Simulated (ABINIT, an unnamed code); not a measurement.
# A GW chain in ABINIT: TePb (Fm-3m)

Wanted: ground state, empty states, screening and self-energy for TePb (Fm-3m).

Method: PBE and many-body steps on it, plane waves, in ABINIT 10.8.3.

**The experiments to reproduce.**

- Gap 0.19 eV: direct gap at L; earlier experiment (Expt. column of Table 1); 4 K; bulk crystal (literature value) (quoted in “Electronic band structure of epitaxial PbTe (111) thin films observed by angle-resolved photoemission spectroscopy”, 2017, arxiv:1704.07516).

- Gap 0.32 eV: direct gap at L; earlier experiment (Expt. column of Table 1); 300 K; bulk crystal (literature value) (quoted in “Electronic band structure of epitaxial PbTe (111) thin films observed by angle-resolved photoemission spectroscopy”, 2017, arxiv:1704.07516).

- Gap 0.37 eV: thermally activated gap from Seebeck maximum; Seebeck coefficient maximum; bulk crystal (Bridgman-grown p-type crystal, maximum near 450-500 K) (“Site-Specific Contributions to the Band Inversion in a Topological Crystalline Insulator”, 2015, arxiv:1506.06328).

## Step 1: Set-up

The structure is cubic, space group Fm-3m (No. 225). The conventional cell has a = 6.462 Å, b = 6.462 Å, c = 6.462 Å, α = 90.00°, β = 90.00°, γ = 90.00°. Nearest to Te lie 6 Pb at 3.23 Å. Nearest to Pb lie 6 Te at 3.23 Å. Farther neighbours and most contacts between anions are not listed.

The cell and positions come from the Crystallography Open Database and are kept as given unless a step says otherwise. Spin-orbit coupling is left out unless a step names it.

## Step 2: Ground state

This step: ABINIT 10.8.3; DFT, PBE, plane waves, norm-conserving pseudopotentials.

The ground-state density comes first.

Contents of run.abi:

```
acell 3*1.0 Angstrom
rprim 
  -0.000000000000 3.231000000000 3.231000000000
  3.231000000000 0.000000000000 3.231000000000
  3.231000000000 3.231000000000 0.000000000000
ntypat 2
znucl 52 82
natom 2
typat 1 2
xred 
  0.500000000000 0.500000000000 0.500000000000
  0.000000000000 0.000000000000 0.000000000000
pp_dirpath "pseudos"
pseudos "Te.upf, Pb.upf"
ecut 39
ngkpt 6 6 6
nshiftk 1
shiftk 0 0 0
kptopt 1
chksymbreak 0
nband 28
occopt 1
tolvrs 1e-10
nstep 60
prtwf 0
optforces 0
optstress 0
indata_prefix "in"
outdata_prefix "out"
tmpdata_prefix "tmp"
```

Started as:

```sh
> OMP_NUM_THREADS=1 mpirun -n 4 abinit run.abi > log
```

Numbers of over 12 decimals in the logs are rounded to 6 here.

The log of the run:

```text
.Version 10.8.3 of ABINIT. v10.8.2 released Aug 2026.

 Symmetries : space group Fm -3 m (#225); Bravais cF (face-center cubic)
================================================================================
 Values of the parameters that define the memory need of the present run
     intxc =       0    ionmov =       0      iscf =       7    lmnmax =       8
     lnmax =       8     mgfft =      50  mpssoang =       4    mqgrid =    3001
     natom =       2  nloc_mem =       1    nspden =       1   nspinor =       1
    nsppol =       1      nsym =      48    n1xccc =    2501    ntypat =       2
    occopt =       1   xclevel =       2
-    mband =          28        mffmem =           1         mkmem =           4
       mpw =        5330          nfft =      125000          nkpt =          16
================================================================================
  Rough estimation (10% accuracy) of disk space for files :
================================================================================

--------------------------------------------------------------------------------
------------- Echo of variables that govern the present computation ------------
--------------------------------------------------------------------------------
 -outvars: echo values of preprocessed input variables --------
            acell      1.8897261259E+00  1.8897261259E+00  1.8897261259E+00 Bohr

      chksymbreak           0
             ecut      3.90000000E+01 Hartree
-          fftalg         312

              ixc     -101130
              kpt      0.00000000E+00  0.00000000E+00  0.00000000E+00
                       1.66666667E-01  0.00000000E+00  0.00000000E+00
                       3.33333333E-01  0.00000000E+00  0.00000000E+00
                       5.00000000E-01  0.00000000E+00  0.00000000E+00
                       1.66666667E-01  1.66666667E-01  0.00000000E+00
                       3.33333333E-01  1.66666667E-01  0.00000000E+00
                       5.00000000E-01  1.66666667E-01  0.00000000E+00
                      -3.33333333E-01  1.66666667E-01  0.00000000E+00
                      -1.66666667E-01  1.66666667E-01  0.00000000E+00
   [... 5 further rows ...]
                      -3.33333333E-01  3.33333333E-01  1.66666667E-01
                      -3.33333333E-01  5.00000000E-01  1.66666667E-01
         kptrlatt        6    0    0      0    6    0      0    0    6
          kptrlen      5.18086259E+01
P           mkmem           4
            natom           2
            nband          28
            ngfft          50      50      50
             nkpt          16
            nstep          60
             nsym          48
           ntypat           2
              occ      2.000000  2.000000  2.000000  2.000000  2.000000  2.000000
                       2.000000  2.000000  2.000000  2.000000  2.000000  2.000000
                       2.000000  2.000000  2.000000  2.000000  2.000000  2.000000
                       2.000000  2.000000  2.000000  2.000000  2.000000  0.000000
                       0.000000  0.000000  0.000000  0.000000
        optforces           0
        optstress           0
            prtwf           0
            rprim     -0.0000000000E+00  3.2310000000E+00  3.2310000000E+00
[...]
spgroup         225

           tolvrs      1.00000000E-10

             xred      5.0000000000E-01  5.0000000000E-01  5.0000000000E-01
[...]
znucl       52.00000   82.00000

================================================================================

 chkinp: Checking input parameters for consistency.

================================================================================
== DATASET  1 ==================================================================
-   mpi_nproc: 4, omp_nthreads: 1 (-1 if OMP is not activated)

--- !DatasetInfo
iteration_state: {dtset: 1, }
dimensions: {natom: 2, nkpt: 16, mband: 28, nsppol: 1, nspinor: 1, nspden: 1, mpw: 5330, }
cutoff_energies: {ecut:  39.0, pawecutdg:  -1.0, }
electrons: {nelect:   4.60000000E+01, charge:   0.00000000E+00, occopt:   1.00000000E+00, tsmear:   1.00000000E-02, }

 Real(R)+Recip(G) space primitive vectors, cartesian coordinates (Bohr,Bohr^-1):
 R(1)=  0.0000000  6.1057051  6.1057051  G(1)= -0.0818906  0.0818906  0.0818906
 R(2)=  6.1057051  0.0000000  6.1057051  G(2)=  0.0818906 -0.0818906  0.0818906
 R(3)=  6.1057051  6.1057051  0.0000000  G(3)=  0.0818906  0.0818906 -0.0818906
 Unit cell volume ucvol=  4.5523692E+02 bohr^3
 Angles (23,13,12)=  6.00000000E+01  6.00000000E+01  6.00000000E+01 degrees

 getcut: wavevector=  0.0000  0.0000  0.0000  ngfft=  50  50  50
         ecut(hartree)=     39.000   => boxcut(ratio)=   2.06061

--- Pseudopotential description ------------------------------------------------
- Te Generated using ONCVPSP code by D. R. Hamann
- 52.00000  24.00000  220131                  znucl, zion, pspdat
12 -101130 3 -1 1294                          pspcod,pspxc,lmax,lloc,mmax
     nproj     2     2     2     2
  pspatm : epsatm=   28.89495404
         --- l  ekb(1:nproj) -->
[...]
pspatm: atomic psp has been read  and splines computed

- Pb Generated using ONCVPSP code by D. R. Hamann
- 82.00000  22.00000  220131                  znucl, zion, pspdat
12 -101130 3 -1 1692                          pspcod,pspxc,lmax,lloc,mmax
     nproj     2     2     2     1
  pspatm : epsatm=   27.21822286
         --- l  ekb(1:nproj) -->
[...]
2    3.424574    0.432546
             3    9.337611
 pspatm: atomic psp has been read  and splines computed

   2.58120614E+03                                ecore*ucvol(ha*bohr**3)
--------------------------------------------------------------------------------

_setup2: Arith. and geom. avg. npw (full set) are    5295.940    5295.913

================================================================================

--- !BeginCycle
iteration_state: {dtset: 1, }
solver: {iscf: 7, nstep: 60, nline: 4, wfoptalg: 0, }
tolerances: {tolvrs: 1.00E-10, }

     iter   Etot(hartree)      deltaE(h)  residm     vres2
 ETOT  1  -489.75513023802    -4.898E+02 4.680E-01 1.026E+02
 ETOT  2  -490.29503621248    -5.399E-01 8.011E-03 3.748E+01
 ETOT  3  -490.30286741248    -7.831E-03 6.513E-04 6.436E-01
 ETOT  4  -490.30296971568    -1.023E-04 2.987E-04 2.769E-02
 ETOT  5  -490.30296999986    -2.842E-07 1.499E-02 8.759E-03
 ETOT  6  -490.30297107644    -1.077E-06 1.814E-03 2.851E-04
 ETOT  7  -490.30297110890    -3.246E-08 2.783E-04 3.583E-06
 ETOT  8  -490.30297110969    -7.861E-10 1.361E-05 2.931E-07
 ETOT  9  -490.30297110977    -7.572E-11 4.248E-06 1.094E-08
 ETOT 10  -490.30297110976     9.834E-12 3.589E-06 6.541E-12

 At SCF step   10       vres2   =  6.54E-12 < tolvrs=  1.00E-10 =>converged.

--- !ResultsGS
iteration_state: {dtset: 1, }
comment   : Summary of ground state results
lattice_vectors:
- [ -0.0000000,   6.1057051,   6.1057051, ]
- [  6.1057051,   0.0000000,   6.1057051, ]
- [  6.1057051,   6.1057051,   0.0000000, ]
lattice_lengths: [   8.63477,    8.63477,    8.63477, ]
lattice_angles: [ 60.000,  60.000,  60.000, ] # degrees, (23, 13, 12)
lattice_volume:   4.5523692E+02
convergence: {deltae:  9.834E-12, res2:  6.541E-12, residm:  3.589E-06, diffor:  0.000E+00, }
etotal    :  -4.90302971E+02
entropy   :   0.00000000E+00
fermie    :   2.65657788E-01
cartesian_stress_tensor: null
pressure_GPa: null
xred      :
- [  5.0000E-01,   5.0000E-01,   5.0000E-01, Te]
- [  0.0000E+00,   0.0000E+00,   0.0000E+00, Pb]
cartesian_forces: null
force_length_stats: {min: null, max: null, mean: null, }

 Integrated electronic density in atomic spheres:
 ------------------------------------------------
 Atom  Sphere_radius  Integrated_density
    1        2.00000         19.93984707
    2        2.00000         18.01506002
================================================================================

 ----iterations are completed or convergence reached----

 Mean square residual over all n,k,spin=   17.908E-09; max=  35.893E-07
 reduced coordinates (array xred) for    2 atoms
       0.500000000000      0.500000000000      0.500000000000
       0.000000000000      0.000000000000      0.000000000000
 rms dE/dt=  0.0000E+00; max dE/dt=  0.0000E+00; dE/dt below (all hartree)
    1       0.000000000000      0.000000000000      0.000000000000
    2       0.000000000000      0.000000000000      0.000000000000

 cartesian coordinates (angstrom) at end:
    1      3.231000     3.231000     3.231000
    2      0.000000     0.000000     0.000000
 length scales=  1.889726125908  1.889726125908  1.889726125908 bohr
              =  1.000000000000  1.000000000000  1.000000000000 angstroms
 prteigrs : about to open file out_EIG
 Fermi (or HOMO) energy (hartree) =   0.26566   Average Vxc (hartree)=  -0.36111
 Eigenvalues (hartree) for nkpt=  16  k points:
 kpt#   1, nband= 28, wtk=  0.00463, kpt=  0.0000  0.0000  0.0000 (reduced coord)
  -5.57534   -4.86605   -3.73818   -3.73818   -3.73818   -2.72304   -2.72304   -2.72304
  -1.06294   -1.06294   -1.06272   -1.06272   -1.06272   -0.34908   -0.34908   -0.34878
  -0.34878   -0.34878   -0.17603    0.05977    0.21621    0.21621    0.21621    0.41558
   0.41558    0.41558    0.47988    0.47988
 prteigrs : prtvol=0 or 1, do not print more k-points.

--- !EnergyTerms
iteration_state     : {dtset: 1, }
comment             : Components of total free energy in Hartree
kinetic             :  1.53508955468973E+02
hartree             :  1.59465928395627E+02
xc                  : -7.01572334167296E+01
Ewald energy        : -2.46110466109424E+02
psp_core            :  5.67002818078489E+00
local_psp           : -4.92244295250950E+02
non_local_psp       : -4.35888378038173E-01
total_energy        : -4.90302971109756E+02
total_energy_eV     : -1.33418235244196E+04
band_energy         : -7.29033197499029E+01

== END DATASET(S) ==============================================================
================================================================================

 -outvars: echo values of variables after computation  --------
           etotal     -4.9030297111E+02
            nband          28
             nkpt          16
          spgroup         225
 [... the other variables as echoed above ...]

 Calculation completed.
```

It took 31 s on 4 MPI ranks of Arm Neoverse V1, shared host; peak memory 0.42 GiB.

This step gave:

```
total energy               : -13341.8235 eV
gap                        : 0.7388 eV
k of the valence top       : 0.5, 0, 0
k of the conduction bottom : 0.5, 0, 0
least direct gap           : 0.7388 eV
```

The gap is direct, at (0.500, 0.000, 0.000).

(Continued in part 2 of 3.)

[Paths, hosts, dates, memory and timing lines, banners, echoed tables and standing remarks are left out of the program output.]

[Logs are printed without paths, hosts, clocks, repeated set-up lines and the standing remarks that a program may print on its own settings, such as how far it seeks lower states.]

[Runs of the session that timed out or met a known fault of the program may be left out.]

[Hosts, paths, dates, database ids (printed as entryN), source tags and the programs' standing remarks are cut or masked in the printed files.]

[G0W0 gaps are taken among the corrected bands and points alone; a level outside them can change the order at an edge.]

[Where the unnamed code stands beside ABINIT at settings called matched, ABINIT's density can come from a denser mesh and the files from another edition; pairs whose starting gaps differed by over 0.03 eV were left out, so agreement reads better than it is.]
